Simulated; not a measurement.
**Al2O3 (R-3c): Si_Al, q = −1**

Aim: the structure, spin and electronic states of Si_Al in Al2O3 (R-3c) with charge −1. The model is a cell of 80 host atoms with 1 Al taken out and 1 Si put in.

Calculated with an electronic-structure code; plane-wave PAW DFT, PBEsol; relaxation and single points of a defect supercell at fixed charge in a uniform background.

## Step 1: Set-up

The cell holds 80 atoms: 31 Al, 1 Si and 48 O. Its edges and angles: a = 10.278 Å, b = 10.278 Å, c = 10.278 Å, α = 55.3°, β = 55.3°, γ = 55.3°. It derives from Al2O3 (space group R-3c). Nearest the centre at fractional (0.426, 0.426, 0.426): Si2 at 0.00 Å, O49 at 1.86 Å, O20 at 1.86 Å, O26 at 1.86 Å, O47 at 1.97 Å, O25 at 1.97 Å, O18 at 1.97 Å, Al1 at 2.66 Å. The cell carries charge −1.

Structure file:

```xyz
80
Lattice="4.7733 2.7559 8.6752 -4.7733 2.7559 8.6752 0.0000 -5.5117 8.6752" Properties=species:S:1:pos:R:3 pbc="T T T"
Al    0.0000    0.0000    8.4317
Si    0.0000    0.0000   11.0876
Al    0.0000    0.0000    1.9253
Al    0.0000    0.0000    4.5811
O     0.9268   -1.3779    5.4220
O     1.6567    0.1137    7.5908
O    -1.6567   -0.1137    5.4220
O     0.7299    1.4916    5.4220
O    -0.7299   -1.4916    7.5908
O    -0.9268    1.3779    7.5908
Al    0.0000   -2.7559   12.7694
Al    0.0000   -2.7559   15.4252
Al    0.0000   -2.7559    6.2629
Al    0.0000   -2.7559    8.9188
O     0.9268   -4.1338    9.7597
O     1.6567   -2.6422   11.9285
O    -1.6567   -2.8696    9.7597
O     0.7299   -1.2642    9.7597
O    -0.7299   -4.2475   11.9285
O    -0.9268   -1.3779   11.9285
Al   -2.3867    1.3779   12.7694
Al   -2.3867    1.3779   15.4252
Al   -2.3867    1.3779    6.2629
Al   -2.3867    1.3779    8.9188
O    -1.4598    0.0000    9.7597
O    -0.7299    1.4916   11.9285
O    -4.0434    1.2642    9.7597
O    -1.6567    2.8696    9.7597
O    -3.1166   -0.1137   11.9285
O    -3.3135    2.7559   11.9285
Al   -2.3867   -1.3779   17.1070
Al   -2.3867   -1.3779   19.7628
Al   -2.3867   -1.3779   10.6005
Al   -2.3867   -1.3779   13.2564
O    -1.4598   -2.7559   14.0973
O    -0.7299   -1.2642   16.2661
O    -4.0434   -1.4916   14.0973
O    -1.6567    0.1137   14.0973
O    -3.1166   -2.8696   16.2661
O    -3.3135    0.0000   16.2661
Al    2.3867    1.3779   12.7694
Al    2.3867    1.3779   15.4252
Al    2.3867    1.3779    6.2629
Al    2.3867    1.3779    8.9188
O     3.3135    0.0000    9.7597
O     4.0434    1.4916   11.9285
O     0.7299    1.2642    9.7597
O     3.1166    2.8696    9.7597
O     1.6567   -0.1137   11.9285
O     1.4598    2.7559   11.9285
Al    2.3867   -1.3779   17.1070
Al    2.3867   -1.3779   19.7628
Al    2.3867   -1.3779   10.6005
Al    2.3867   -1.3779   13.2564
O     3.3135   -2.7559   14.0973
O     4.0434   -1.2642   16.2661
O     0.7299   -1.4916   14.0973
O     3.1166    0.1137   14.0973
O     1.6567   -2.8696   16.2661
O     1.4598    0.0000   16.2661
Al    0.0000    2.7559   17.1070
Al    0.0000    2.7559   19.7628
Al    0.0000    2.7559   10.6005
Al    0.0000    2.7559   13.2564
O     0.9268    1.3779   14.0973
O     1.6567    2.8696   16.2661
O    -1.6567    2.6422   14.0973
O     0.7299    4.2475   14.0973
O    -0.7299    1.2642   16.2661
O    -0.9268    4.1338   16.2661
Al    0.0000    0.0000   21.4446
Al    0.0000    0.0000   24.1004
Al    0.0000    0.0000   14.9382
Al    0.0000    0.0000   17.5940
O     0.9268   -1.3779   18.4349
O     1.6567    0.1137   20.6037
O    -1.6567   -0.1137   18.4349
O     0.7299    1.4916   18.4349
O    -0.7299   -1.4916   20.6037
O    -0.9268    1.3779   20.6037
```

The host's dielectric constants go in as inputs: (3.29, 3.29, 3.26) for the electrons alone, (9.66, 9.66, 11.75) with the ions, from a response run on this crystal (DFPT, PBEsol) at that run's own cell.

The cell's shortest repeat is 9.5 Å.

## Step 2: Relaxation, PBEsol

Each atom starts 0.05 Å or so off its site in a random direction: a symmetric start keeps its symmetry, and would miss off-centre moves and Jahn–Teller distortions. Forces are taken at one point at (¼, ¼, ¼). The cell holds 1 electron more than the neutral one, with a uniform background that keeps it neutral on the whole.

qm1.relax/input.yaml reads:

```yaml
crystal:
  lattice:
    - [2.38665266, 1.37793456, 4.33762254]
    - [-2.38665266, 1.37793456, 4.33762254]
    - [0.0, -2.75586912, 4.33762254]
  atoms:
    - { symbol: Al, position: [0.6479532, 0.6479532, 0.6479532] }
    - { symbol: Al, position: [0.8520468, 0.8520468, 0.8520468] }
    - { symbol: Al, position: [0.1479532, 0.1479532, 0.1479532] }
    - { symbol: Al, position: [0.3520468, 0.3520468, 0.3520468] }
    - { symbol: O, position: [0.44416831, 0.05583169, 0.75] }
    - { symbol: O, position: [0.94416831, 0.25, 0.55583169] }
    - { symbol: O, position: [0.05583169, 0.75, 0.44416831] }
    - { symbol: O, position: [0.75, 0.44416831, 0.05583169] }
    - { symbol: O, position: [0.25, 0.55583169, 0.94416831] }
    - { symbol: O, position: [0.55583169, 0.94416831, 0.25] }
  supercell: [2, 2, 2]
  defects: [{ substitution: { at: 1, symbol: Si } }]
total_charge: -1
basis:
  ecutwfc: 420
  xc_grid: 2
hamiltonian:
  xc: pbesol
  pseudopotentials: { kind: paw, paw: { folder: soft_1 }, xc_functional: pbe }
kpoints:
  mp_grid: { grid: [1, 1, 1], shift: [0.25, 0.25, 0.25] }
scf:
  occupations: { method: fixed }
  max_iter: 60
output:
  forces: true
  charged_corrections: { epsilon: [3.29, 3.29, 3.26], static_epsilon: [9.66, 9.66, 11.75] }
relax:
  f_tol: 0.02
  max_steps: 80
  random_displacement: { amplitude: 0.05, seed: 5253 }
checkpoint:
  write: "../qm1.relax.run"
  compress: false
  write_wavefunctions: true
  write_every: 100000
```

Command:

```sh
> dft run input.yaml --threads 4 --pin off --max-ram 7536MiB --backend cpu --events-out ev --progress --plain --runs-dir out
```

Numbers of over 12 decimals in the logs are rounded to 6 here.

The program printed:

```text
[... repeated set-up lines and file paths are left out, and long positions are rounded to six places ...]
Engine: dft, aarch64-unknown-linux-gnu
Pseudopotentials: kind: paw
Pseudopotential: Al, paw, valence charge 3, recommended cutoff 420 eV (normal), soft_1/Al.paw
Pseudopotential: Si, paw, valence charge 4, recommended cutoff 420 eV (normal), soft_1/Si.paw
Pseudopotential: O, paw, valence charge 6, recommended cutoff 420 eV (normal), soft_1/O.paw
Functional definition: PBEsol
  exchange = pbesol_x
  correlation = pbesol_c
Crystal: 80 atoms, lattice volume = 684.717 Å³
Basis set: ecut = 420 eV, 13355 PW (Γ), exchange–correlation on 144×144×144 points (8 copies of the dense FFT grid, shifted against one another)
Bands: 273, of which v1, the nominal top of the filled ones, is band 193 counted from 1 (192 counted from 0)
Symmetry: 1 space group operations
k-points: 1
Non-local potential: Al, projectors of the file, l = 0: 2, l = 1: 2, l = 2: 1
Non-local potential: Si, projectors of the file, l = 0: 2, l = 1: 2, l = 2: 1
Non-local potential: O, projectors of the file, l = 0: 2, l = 1: 2, l = 2: 1
PAW form: soft (Blöchl's): semilocal exchange-correlation on the pseudo side does not see the compensation charge
PAW frozen core: Al, regenerated for the run's functional, and the local potential with it (the file was generated under x = pbe(κ = 0.804, μ = 0.219515), c = pbe(β = 0.066725))
PAW frozen core: Si, regenerated for the run's functional, and the local potential with it (the file was generated under x = pbe(κ = 0.804, μ = 0.219515), c = pbe(β = 0.066725))
PAW frozen core: O, regenerated for the run's functional, and the local potential with it (the file was generated under x = pbe(κ = 0.804, μ = 0.219515), c = pbe(β = 0.066725))
PAW one-centre angular grid: Al, 110 points (default); XC on 64 Gauss nodes
PAW one-centre angular grid: Si, 110 points (default); XC on 64 Gauss nodes
PAW one-centre angular grid: O, 110 points (default); XC on 64 Gauss nodes
Initial density: superposition of atomic densities (chi_scale 0.1, normalization cell, long waves kept (reshape's long-wave potential 0.05 eV rms))
Initial wavefunctions: pseudopotential atomic-orbital guess
Functional: x = pbesol(κ = 0.804, μ = 0.123457), c = pbesol(β = 0.046)
SCF iter   1: F=—  HF=-43930.901129 eV  |F-HF|=—  |Δ(HF+E_count)|=         —  Δρ=1.12e-1  dr2=8.29e1  ethr=3.10e-3  ⟨swp⟩=5.0  Hψ=828  notcnv=0  defer=78
preconditioner: auto → Resta (q_TF=auto, 2.480 Å⁻¹)  ε∞=3.3  [insulator: Δε(μ)=1.134 eV  Ē_g=18.263 eV  n_scr=174 (ndim 8)  ℏωp=27.9 eV  f_vac=0.000  ε∞_Penn≈3.3]
SCF iter   2: F=—  HF=-43909.089165 eV  |F-HF|=—  |Δ(HF+E_count)|=    2.18e1  Δρ=4.04e-2  dr2=5.72e0  ethr=3.10e-3  ⟨swp⟩=3.0  Hψ=479  notcnv=0  defer=78
SCF iter   3: F=—  HF=-43907.866158 eV  |F-HF|=—  |Δ(HF+E_count)|=    1.22e0  Δρ=1.98e-2  dr2=1.56e0  ethr=1.48e-3  ⟨swp⟩=2.0  Hψ=288  notcnv=0  defer=77
SCF iter   4: F=—  HF=-43907.643773 eV  |F-HF|=—  |Δ(HF+E_count)|=   2.22e-1  Δρ=6.19e-3  dr2=4.09e-1  ethr=4.05e-4  ⟨swp⟩=4.0  Hψ=394  notcnv=0  defer=78
SCF iter   5: F=—  HF=-43907.584041 eV  |F-HF|=—  |Δ(HF+E_count)|=   5.97e-2  Δρ=1.23e-3  dr2=5.57e-3  ethr=1.06e-4  ⟨swp⟩=3.0  Hψ=429  notcnv=0  defer=78
SCF iter   6: F=—  HF=-43907.588741 eV  |F-HF|=—  |Δ(HF+E_count)|=   4.70e-3  Δρ=3.32e-4  dr2=6.25e-4  ethr=1.44e-6  ⟨swp⟩=2.0  Hψ=347  notcnv=0  defer=78
SCF iter   7: F=—  HF=-43907.588780 eV  |F-HF|=—  |Δ(HF+E_count)|=   3.87e-5  Δρ=1.59e-4  dr2=1.33e-4  ethr=1.62e-7  ⟨swp⟩=2.0  Hψ=390  notcnv=0  defer=78
SCF iter   8: F=-43907.588769 eV  HF=-43907.588767 eV  |F-HF|=1.98e-6  |Δ(HF+E_count)|=   1.27e-5  Δρ=3.32e-5  dr2=7.99e-6  ethr=2.59e-9  ⟨swp⟩=3.0  Hψ=1000  notcnv=0
SCF 1 converged in 8 iterations: F = -43907.588769 eV  dr2 = 7.99e-6
  greatest PAW one-centre occupation: 0.868 electrons in one spin orbital (limit 2), on the O atom at site 25 (counted from 0), in its partial waves of l = 0
relax step   1: F+E_penalty+E_count = -43907.58876936 eV  Δ(F+E_penalty+E_count) = +0.000e0 eV  max|allowed force component| = 1.553e0 eV/Å  Δτ_max = 0.0000 Å  (8 SCF iters, dr2 threshold 1.00e-5 eV, accepted)
[... the SCF cycles and remarks between the steps are left out from here to the last step ...]
relax step   2: F+E_penalty+E_count = -43908.68909598 eV  Δ(F+E_penalty+E_count) = -1.100e0 eV  max|allowed force component| = 9.201e-1 eV/Å  Δτ_max = 0.0447 Å  (6 SCF iters, dr2 threshold 1.00e-4 eV, accepted)
relax step   3: F+E_penalty+E_count = -43909.97667614 eV  Δ(F+E_penalty+E_count) = -1.288e0 eV  max|allowed force component| = 7.556e-1 eV/Å  Δτ_max = 0.2000 Å  (7 SCF iters, dr2 threshold 5.29e-5 eV, accepted)
relax step   4: F+E_penalty+E_count = -43910.08099090 eV  Δ(F+E_penalty+E_count) = -1.043e-1 eV  max|allowed force component| = 6.097e-1 eV/Å  Δτ_max = 0.2000 Å  (5 SCF iters, dr2 threshold 1.00e-4 eV, accepted)
relax step   5: F+E_penalty+E_count = -43910.07286874 eV  Δ(F+E_penalty+E_count) = +8.122e-3 eV  max|allowed force component| = 5.009e-1 eV/Å  Δτ_max = 0.0689 Å  (5 SCF iters, dr2 threshold 1.00e-4 eV, rejected (line search))
relax step   6: F+E_penalty+E_count = -43910.14829577 eV  Δ(F+E_penalty+E_count) = -6.730e-2 eV  max|allowed force component| = 1.179e-1 eV/Å  Δτ_max = 0.0336 Å  (7 SCF iters, accepted)
relax step   7: F+E_penalty+E_count = -43910.15255395 eV  Δ(F+E_penalty+E_count) = -4.258e-3 eV  max|allowed force component| = 2.783e-2 eV/Å  Δτ_max = 0.0243 Å  (6 SCF iters, dr2 threshold 8.69e-7 eV, accepted)
SCF iter   1: F=—  HF=-43910.152440 eV  |F-HF|=—  |Δ(HF+E_count)|=         —  Δρ=1.96e-4  dr2=3.15e-4  ethr=1.21e-6  ⟨swp⟩=4.0  Hψ=493  notcnv=0  defer=78
SCF iter   2: F=—  HF=-43910.152366 eV  |F-HF|=—  |Δ(HF+E_count)|=   7.50e-5  Δρ=9.91e-5  dr2=6.38e-5  ethr=8.15e-8  ⟨swp⟩=2.0  Hψ=301  notcnv=0  defer=77
SCF iter   3: F=—  HF=-43910.152821 eV  |F-HF|=—  |Δ(HF+E_count)|=   4.56e-4  Δρ=4.37e-5  dr2=1.37e-5  ethr=1.65e-8  ⟨swp⟩=2.0  Hψ=348  notcnv=0  defer=75
SCF iter   4: F=—  HF=-43910.152818 eV  |F-HF|=—  |Δ(HF+E_count)|=   3.25e-6  Δρ=1.00e-5  dr2=5.01e-7  ethr=3.54e-9  ⟨swp⟩=2.0  Hψ=347  notcnv=0  defer=75
SCF iter   5: F=—  HF=-43910.152818 eV  |F-HF|=—  |Δ(HF+E_count)|=   4.63e-8  Δρ=4.66e-6  dr2=1.07e-7  ethr=2.59e-11  ⟨swp⟩=4.0  Hψ=778  notcnv=0
SCF iter   6: F=-43910.152818 eV  HF=-43910.152818 eV  |F-HF|=5.60e-10  |Δ(HF+E_count)|=   2.44e-8  Δρ=9.51e-7  dr2=3.91e-9  ethr=2.59e-11  ⟨swp⟩=4.0  Hψ=686  notcnv=0
SCF 8 converged in 6 iterations: F = -43910.152818 eV  dr2 = 3.91e-9
relax step   8: F+E_penalty+E_count = -43910.15281779 eV  Δ(F+E_penalty+E_count) = -2.638e-4 eV  max|allowed force component| = 6.584e-3 eV/Å  Δτ_max = 0.0028 Å  (6 SCF iters, accepted)
NSCF: frozen V_eff on 1 k-points
the band table was solved once a step of the walk had ended and its energy, with any forces and stress, was formed, with the checks that follow a solve (1413 applications of the Hamiltonian). They found nothing against the state; [...]
SCF converged after 6 iterations
Free energy (F): -43910.152818 eV
Harris-Foulkes:  -43910.152818 eV  (|F-HF|=5.60e-10)
Internal energy: -43910.152818 eV  (E = F + TS)
E sigma→0 (E₀):  -43910.152818 eV
Fermi energy:    11.826716 eV
--- Per-component energies (eV) ---
  E_band       = 483.879998
  E_kinetic    = 9134.472400
  E_local      = -15710.437641  (includes V_loc(G=0)·N_el)
  E_nonlocal   = 2849.093637
  E_hartree    = 5943.241237
  E_xc         = -4711.619669
  E_vxc        = -5449.364848  (∫ρ·V_xc dr)
  E_paw        = -22221.927434  (= ΣΔE_a)
  E_vpaw       = -2226.403896  (= ΣTr[D̂ρ^β])
  E_aug_tail   = 0.038118  (compensation charges beyond the density's cutoff)
  E_ewald      = -19195.332157
  E_core_change = 2.318691  (= ΣΔE_core)
  E_smearing   = -0.000000  (= −TS)
  E_closure    = -0.000000  (closes the sum)
  E_deformation_potential = -18.561829  (in the stress; not in F)
  Σ components = -43910.152818   (vs F -43910.152818, Δ=0.00e0)
--- Forces (eV/Å), atoms counted from 1 ---
  atom   1  Al     0.00339732     0.00265202     0.00505952
  atom   2  Si     0.00258842     0.00129983     0.00522607
  [... 15 atoms left out ...]
  atom  18  O     -0.00109286    -0.00273836    -0.00561307
  [... 1 atom left out ...]
  atom  20  O      0.00399374     0.00413487     0.00186037
  [... 4 atoms left out ...]
  atom  25  O     -0.00475390     0.00170201    -0.00180405
  atom  26  O      0.00238997    -0.00658378    -0.00255494
  [... 20 atoms left out ...]
  atom  47  O      0.00177798     0.00174811    -0.00398588
  [... 1 atom left out ...]
  atom  49  O     -0.00215990    -0.00001680     0.00372271
  [... 3 atoms left out ...]
  atom  53  Al    -0.00170369    -0.00081916     0.00358507
  [... 9 atoms left out ...]
  atom  63  Al     0.00120796    -0.00024208     0.00306123
  [... 17 atoms left out ...]
  max |Σ_I F_I| component: 7.74e-6 eV/Å
--- Charged-cell corrections in eV (Makov–Payne, q = -1.000 e, ε = [9.660, 9.660, 11.750]) ---
  F (periodic)     = -43910.152818  (uncorrected; the corrections below are reported, never added to it)
  E_corr1          = +0.228800  (monopole, q²α_M/2ε̄L, of the cell on which ε is isotropic)
  F Makov-Payne    = -43909.924018  (F + E_corr1; no measured alignment; for a localised charge, not one spread in a band: unchecked)
  no potential alignment in this run, which stands beside a crystal: run the host's input off dft write-host-input, and read the two finished runs by dft place-levels (neither reads a slab, a wire or a sheet, whose cell leaves a vacuum)
--- Band table (eV) ---
  k-point 0: bands = ["-11.5613", "-11.0394", "-10.6047", "-10.6039", [... 265 left out ...] "20.4795", "20.5842", "20.5896", "20.7208"]
--- Relaxed structure (8 steps of the walk, 7 accepted, 0 SCFs on fresh bases) ---
  F+E_penalty+E_count = -43910.15281779 eV   max|allowed force component| = 6.584e-3 eV/Å
  atoms:
    - { symbol: Al, position: [0.328126, 0.327519, 0.328749] }
    - { symbol: Si, position: [0.436652, 0.435470, 0.437267] }
    [... 15 atoms left out ...]
    - { symbol: O, position: [0.376449, 0.206748, 0.532442] }
    [... 1 atom left out ...]
    - { symbol: O, position: [0.252799, 0.472809, 0.652614] }
    [... 4 atoms left out ...]
    - { symbol: O, position: [0.207197, 0.531061, 0.376996] }
    - { symbol: O, position: [0.473872, 0.651323, 0.253169] }
    [... 20 atoms left out ...]
    - { symbol: O, position: [0.531846, 0.375665, 0.208021] }
    [... 1 atom left out ...]
    - { symbol: O, position: [0.651600, 0.252320, 0.474252] }
    [... 3 atoms left out ...]
    - { symbol: Al, position: [0.574579, 0.072266, 0.573709] }
    [... 9 atoms left out ...]
    - { symbol: Al, position: [0.573058, 0.573811, 0.073787] }
    [... 17 atoms left out ...]
```

Run time: 2 min. Hardware: 4 threads of Arm Neoverse N1, shared host; peak memory 1.4 GiB; 7.3 min of CPU time.

The steps of the relaxation:

| step | energy less that of the first step (eV) | largest force component (eV/Å) |
| --- | --- | --- |
| 1 | 0.0000 | 1.5534 |
| 2 | -1.1003 | 0.9201 |
| 3 | -2.3879 | 0.7556 |
| 4 | -2.4922 | 0.6097 |
| 5 | -2.4841 | 0.5009 |
| 6 | -2.5595 | 0.1179 |
| 7 | -2.5638 | 0.0278 |
| 8 | -2.5640 | 0.0066 |

Relaxation step 5 was tried and not accepted.

The atoms that moved most (Å, from the sites as typed, ahead of the random displacement, the mean shift of all atoms taken out):

| atom | dx | dy | dz | length |
| --- | --- | --- | --- | --- |
| Si2 | 0.002 | -0.001 | 0.267 | 0.267 |
| O26 | -0.121 | 0.219 | 0.025 | 0.251 |
| O20 | -0.127 | -0.214 | 0.023 | 0.250 |
| O49 | 0.246 | -0.004 | 0.023 | 0.247 |
| O25 | -0.090 | -0.038 | -0.089 | 0.132 |
| O47 | 0.012 | 0.095 | -0.087 | 0.129 |
| O18 | 0.077 | -0.058 | -0.086 | 0.129 |
| Al1 | -0.001 | 0.000 | 0.104 | 0.104 |

The largest force component ends at 0.0066 eV/Å, within the tolerance of 0.02 eV/Å. The energy fell by 2.56 eV, counted from the randomly displaced start.

Neighbours of Si2 at the end:

| atom | distance (Å) |
| --- | --- |
| O49 | 1.995 |
| O20 | 2.000 |
| O26 | 2.004 |
| O18 | 2.284 |
| O47 | 2.287 |
| O25 | 2.290 |
| Al1 | 2.819 |
| Al53 | 2.864 |
| Al33 | 2.865 |
| Al63 | 2.866 |

[end of part 1 of 2]

[Logs are printed without paths, hosts, clocks, repeated set-up lines and the standing remarks that a program may print on its own settings, such as how far it seeks lower states.]

[Hosts, paths, dates, database ids (printed as entryN), source tags and the programs' standing remarks are cut or masked in the printed files.]

[A defect's name tells the site on which it was built; relaxed atoms can leave that site.]

[For some hosts the program warned that the k-mesh of the response run may be too coarse for force constants and the static dielectric constant; such warnings are not shown here.]
